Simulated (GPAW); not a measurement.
# TiAg: convergence and level of theory in optics, part 2 of 2

Settings are changed, step by step, from a base run on TiAg.

GPAW 26.7.0; DFT, PBE, plane-wave PAW (GPAW data sets), scalar-relativistic, RPA, optical limit.

So far. Step 2 (Ground state): There are states at the Fermi level within the smearing, so the occupations stay smeared and the carriers get a Drude term. Step 5 (Carrier damping, 0.4 eV): The Im ε (base run) has a distinct peak at 4.56 eV. 

## (7) ALDA kernel (continued)

Level of this step: DFT, PBE, plane-wave PAW (GPAW data sets), scalar-relativistic, linear-response TDDFT with the ALDA kernel, optical limit (GPAW).

The runs together. Table of Im ε by photon energy; read off at these points:

| photon energy (eV) | base run | ALDA kernel |
| --- | --- | --- |
| 0.50 | 65.4 | 65.5 |
| 1.00 | 26.4 | 26.5 |
| 1.50 | 16.8 | 17.1 |
| 2.00 | 14.9 | 15.3 |
| 2.50 | 10.5 | 10.8 |
| 3.00 | 8.61 | 8.76 |
| 3.50 | 7.46 | 7.54 |
| 4.00 | 7.31 | 7.42 |
| 4.50 | 8.55 | 8.72 |
| 4.56 | 8.60 | 8.77 |
| 5.00 | 7.60 | 7.71 |
| 5.50 | 6.23 | 6.23 |
| 6.00 | 6.10 | 6.07 |
| 6.50 | 4.92 | 4.93 |
| 7.00 | 4.18 | 4.11 |
| 7.50 | 3.62 | 3.57 |
| 8.00 | 2.82 | 2.78 |
| 8.50 | 1.85 | 1.82 |
| 9.00 | 1.54 | 1.51 |
| 9.50 | 1.43 | 1.40 |
| 10.00 | 1.20 | 1.19 |
| 10.50 | 1.08 | 1.07 |
| 11.00 | 0.964 | 0.958 |
| 11.50 | 1.13 | 1.12 |
| 12.00 | 1.06 | 1.06 |
| 12.50 | 0.865 | 0.862 |
| 13.00 | 0.830 | 0.830 |
| 13.50 | 0.901 | 0.907 |
| 14.00 | 0.920 | 0.919 |
| 14.50 | 0.863 | 0.867 |
| 15.00 | 0.794 | 0.802 |
| 15.50 | 0.816 | 0.826 |
| 16.00 | 0.790 | 0.797 |
| 16.50 | 0.755 | 0.763 |
| 17.00 | 0.774 | 0.786 |
| 17.50 | 0.767 | 0.782 |
| 18.00 | 0.733 | 0.745 |
| 18.50 | 0.752 | 0.765 |
| 19.00 | 0.710 | 0.727 |
| 19.50 | 0.778 | 0.799 |

The Im ε (base run) has a distinct peak at 4.56 eV. 

## (8) Coarser mesh, 9×9×7

A change of the response mesh tests the sum over the zone.

This step: DFT, PBE, plane-wave PAW (GPAW data sets), scalar-relativistic, bands at fixed density (GPAW 26.7.0).

Input file nscf.py:

```python
from ase.dft.bandgap import bandgap
from gpaw import GPAW, FermiDirac

calc = GPAW('gs.gpw').fixed_density(kpts={'size': (9, 9, 7), 'gamma': True}, nbands=40, convergence={'bands': 34},
                                    occupations=FermiDirac(0.05), txt='nscf.txt')
print('gap (eV)', bandgap(calc, output=None)[0])
print('direct gap (eV)', bandgap(calc, direct=True, output=None)[0])
print('top band over the Fermi level (eV)', min(calc.get_eigenvalues(kpt=k)[33] for k in range(len(calc.get_ibz_k_points()))) - calc.get_fermi_level())
calc.write('full.gpw', mode='all')
```

Started as:

```console
OMP_NUM_THREADS=1 python nscf.py
```

Numbers of over 12 decimals in the logs are rounded to 6 here.

The program printed:

```text
Diagonalizing LCAO Hamiltonian
Converting LCAO to pw mode
convergence criteria:
- Maximum integral of absolute [eigenst]ate change: 4e-08 eV^2 / valence electron
maximum number of iterations: 150

SCF iterations
|iter     |      energy | eigst |  dens |
|iter:   1||             | +2.93 |       |
|iter:   2||             | +1.30 |       |
|iter:   3||             | +0.32 |       |
[...]
|iter:  11||             | -6.11 |       |
|iter:  12||             | -6.80 |       |
|iter:  13||             | -7.44c|       |
SCF steps: 13
  __  _  _
 | _ |_)|_||  |
 |__||  | ||/\| - 26.7.0

Versions:
  Python: 3.12.14
  ASE:    3.29.0
  Numpy:  2.5.5
  Scipy:  1.18.1
  Libxc:  7.0.0

Input parameters:
  mode=PW(ecut=500.0),
  convergence={'bands': 34},
  gpts=array([15, 15, 24]),
  kpts=MonkhorstPack(size=(9, 9, 7), gamma=True),
  maxiter=150,
  nbands=40,
  occupations=Occupations(name='fermi-dirac', width=0.05, fixmagmom=False),
  parallel={},
  xc=XC(name='PBE')

--- standard output ---
gap (eV) 0.0
direct gap (eV) 0.0
top band over the Fermi level (eV) 27.554593
```

Wall time 27 s (1 thread of Intel Xeon Platinum 8488C (Sapphire Rapids), shared host); peak memory 0.19 GiB.

## (9) Dielectric function on the coarser mesh, 9×9×7

This step: DFT, PBE, plane-wave PAW (GPAW data sets), scalar-relativistic, RPA, optical limit (GPAW 26.7.0).

Input file df.py:

```python
from gpaw.response.df import DielectricFunction

df = DielectricFunction('full.gpw', frequencies={'type': 'nonlinear', 'domega0': 0.03, 'omega2': 8},
                        ecut=50,
                        eta=0.2,
                        nbands=34,
                        rate=0.05,
                        txt='df.txt')
for direction in ['x']:
    df.get_dielectric_function(xc='RPA', direction=direction, filename=f'df_{direction}.csv')
```

Started as:

```console
OMP_NUM_THREADS=1 python df.py
```

The program printed:

```text
Using integrator: PointIntegrator
NonLinearFrequencyDescriptor(from 0.000 to 91.912 eV, 533 points)
Nonperiodic BCs:  [False False False]
Using integrator: PointIntegrator
NonLinearFrequencyDescriptor(from 0.000 to 91.912 eV, 533 points)
Nonperiodic BCs:  [False False False]
Using integrator: PointIntegrator

Calculating chi0 body with:
    Ground state adapter containing:
    Number of spins: 1
    Number of kpoints: 567
    Number of irreducible kpoints: 60
    Number of completely occupied states: 13
    Number of partially occupied states: 16

[...]
Integral kind: spectral function wings

Calculating drude chi0 with:
    Number of frequency points:533
    Plasma frequency decay rate: 0.05 eV

    Ground state adapter containing:
    Number of spins: 1
    Number of kpoints: 567
    Number of irreducible kpoints: 60
    Number of completely occupied states: 13
    Number of partially occupied states: 16

Symmetries of q_c:
    Direct symmetries (Uq -> q): 16
    Indirect symmetries (TUq -> q): 0
In total 16 allowed symmetries.

60 groups of equivalent kpoints. 89.417989% reduction.

Integral kind: intraband
Plasma frequency:
[[5.17+0.j 0.  +0.j 0.  +0.j]
 [0.  +0.j 5.17+0.j 0.  +0.j]
 [0.  +0.j 0.  +0.j 3.18+0.j]]
```

Run time: 6.5 s. Hardware: 1 thread; peak memory 0.26 GiB.

The sum runs over mesh points 0.24 Å⁻¹ apart with no interpolation, so peaks are partly noise of the mesh, and the Drude plasma energy, a sum over the Fermi surface, isn't converged.

The runs together. Table of Im ε by photon energy; read off at these points:

| photon energy (eV) | base run | dielectric function on the coarser mesh, 9×9×7 |
| --- | --- | --- |
| 0.50 | 65.4 | 53.9 |
| 1.00 | 26.4 | 23.7 |
| 1.50 | 16.8 | 17.3 |
| 2.00 | 14.9 | 14.7 |
| 2.50 | 10.5 | 11.8 |
| 3.00 | 8.61 | 8.29 |
| 3.50 | 7.46 | 6.96 |
| 4.00 | 7.31 | 7.54 |
| 4.50 | 8.55 | 9.34 |
| 4.56 | 8.60 | 9.50 |
| 5.00 | 7.60 | 6.92 |
| 5.50 | 6.23 | 6.60 |
| 6.00 | 6.10 | 6.32 |
| 6.50 | 4.92 | 5.42 |
| 7.00 | 4.18 | 3.64 |
| 7.50 | 3.62 | 3.69 |
| 8.00 | 2.82 | 2.83 |
| 8.50 | 1.85 | 1.90 |
| 9.00 | 1.54 | 1.34 |
| 9.50 | 1.43 | 1.20 |
| 10.00 | 1.20 | 1.52 |
| 10.50 | 1.08 | 1.08 |
| 11.00 | 0.964 | 1.01 |
| 11.50 | 1.13 | 1.03 |
| 12.00 | 1.06 | 1.04 |
| 12.50 | 0.865 | 0.938 |
| 13.00 | 0.830 | 0.873 |
| 13.50 | 0.901 | 0.894 |
| 14.00 | 0.920 | 0.858 |
| 14.50 | 0.863 | 0.838 |
| 15.00 | 0.794 | 0.878 |
| 15.50 | 0.816 | 0.824 |
| 16.00 | 0.790 | 0.737 |
| 16.50 | 0.755 | 0.732 |
| 17.00 | 0.774 | 0.877 |
| 17.50 | 0.767 | 0.716 |
| 18.00 | 0.733 | 0.697 |
| 18.50 | 0.752 | 0.778 |
| 19.00 | 0.710 | 0.769 |
| 19.50 | 0.778 | 0.737 |

## (10) Summary of results

The carriers' damping of 0.05 eV is typed, not computed; it shapes the response at the lowest energies. In this version of GPAW the matrix elements of the optical limit are incomplete, which can lower ε − 1 by up to a tenth where first-row anions or d states rule, and shift it by more in d metals. GPAW's carrier term has the form −ωp²/(ω + i·rate)², which damps like twice the rate and fails at low energy, so the curves leave the lowest energies out. In the base run the sum runs over mesh points 0.15 Å⁻¹ apart with no interpolation, so peaks are partly noise of the mesh, and the Drude plasma energy, a sum over the Fermi surface, isn't converged.

[Machine, clock and banner lines and Python warnings are left out of the logs.]

[Logs are printed without paths, hosts, clocks, repeated set-up lines and the standing remarks that a program may print on its own settings, such as how far it seeks lower states.]

[Hosts, paths, dates, database ids (printed as entryN), source tags and the programs' standing remarks are cut or masked in the printed files.]
